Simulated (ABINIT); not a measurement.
PbS (Galena), treated twice.

The database entry behind the starting cell differs from later determinations by our own check (about 0.1 % short), so it need not match the best structure at ambient conditions.

```cif
data_structure
_symmetry_space_group_name_H-M 'P 1'
_symmetry_Int_Tables_number 1
_cell_length_a 4.1942
_cell_length_b 4.1942
_cell_length_c 4.1942
_cell_angle_alpha 60.000
_cell_angle_beta 60.000
_cell_angle_gamma 60.000
_cell_volume 52.17
loop_
_atom_site_label
_atom_site_type_symbol
_atom_site_fract_x
_atom_site_fract_y
_atom_site_fract_z
_atom_site_occupancy
Pb1 Pb 0.00000 0.00000 0.00000 1
S2 S 0.50000 0.50000 0.50000 1
```

The cell and positions come from the Crystallography Open Database and are kept as given unless a step says otherwise. Spin-orbit coupling is left out unless a run names it.

The first (ABINIT, G0W0 on PBE, norm-conserving files, 4×4×4 mesh, 150 bands, screening to 163.3 eV, Godby-Needs plasmon pole) moved the gap on the mesh from 0.36 eV to 0.59 eV.

What gap does the second give (ABINIT, evGW on PBE, norm-conserving files, 4×4×4 mesh, 150 bands, screening to 163.3 eV, Godby-Needs plasmon pole, carried to self-consistency)?

0.72 eV, that is +0.13 eV from the first. Updating W too weakens the screening and widens the gap further.

The 4×4×4 mesh is coarse for this cell, which bears on the long-range parts of exchange and screening.

Where an edge is built on 6p states of lead, bismuth or thallium, scalar-relativistic gaps usually stand too wide, by a few tenths to over one eV.

Wall times in the study that this comes from, which may hold more runs than are used here (ABINIT, PBE, PbS, 2 atoms, cutoff 32 Ha), all on 4 MPI ranks of Arm Neoverse V1, shared host:

| run | k-mesh | bands | screening cutoff | frequencies | runs | wall time |
| --- | --- | --- | --- | --- | --- | --- |
| SCF | 6×6×6 | – | – | – | 1 | 13 s |
| states at fixed density | 4×4×4 | 158 | – | – | 1 | 51 s |
| screening | 4×4×4 | 150 | 6 Ha | plasmon pole | 1 | 55 s |
| G0W0 self-energy | 4×4×4 | 150 | 6 Ha | plasmon pole | 1 | 20 s |
| screening, one cycle | 4×4×4 | 150 | 6 Ha | plasmon pole | 4 | 9.8 to 48 s each |
| evGW self-energy, one cycle | 4×4×4 | 150 | 6 Ha | plasmon pole | 2 | 3.8 to 3.9 min each |

Each time is that of one step. Some steps read the files of earlier runs, which need not all be listed here.

[Paths, hosts, dates, memory and timing lines, banners, echoed tables and standing remarks are left out of the program output.]

[Logs are printed without paths, hosts, clocks, repeated set-up lines and the standing remarks that a program may print on its own settings, such as how far it seeks lower states.]

[Runs of the session that timed out or met a known fault of the program may be left out.]

[Hosts, paths, dates, database ids (printed as entryN), source tags and the programs' standing remarks are cut or masked in the printed files.]

[G0W0 gaps are taken among the corrected bands and points alone; a level outside them can change the order at an edge.]

[Where the unnamed code stands beside ABINIT at settings called matched, ABINIT's density can come from a denser mesh and the files from another edition; pairs whose starting gaps differed by over 0.03 eV were left out, so agreement reads better than it is.]
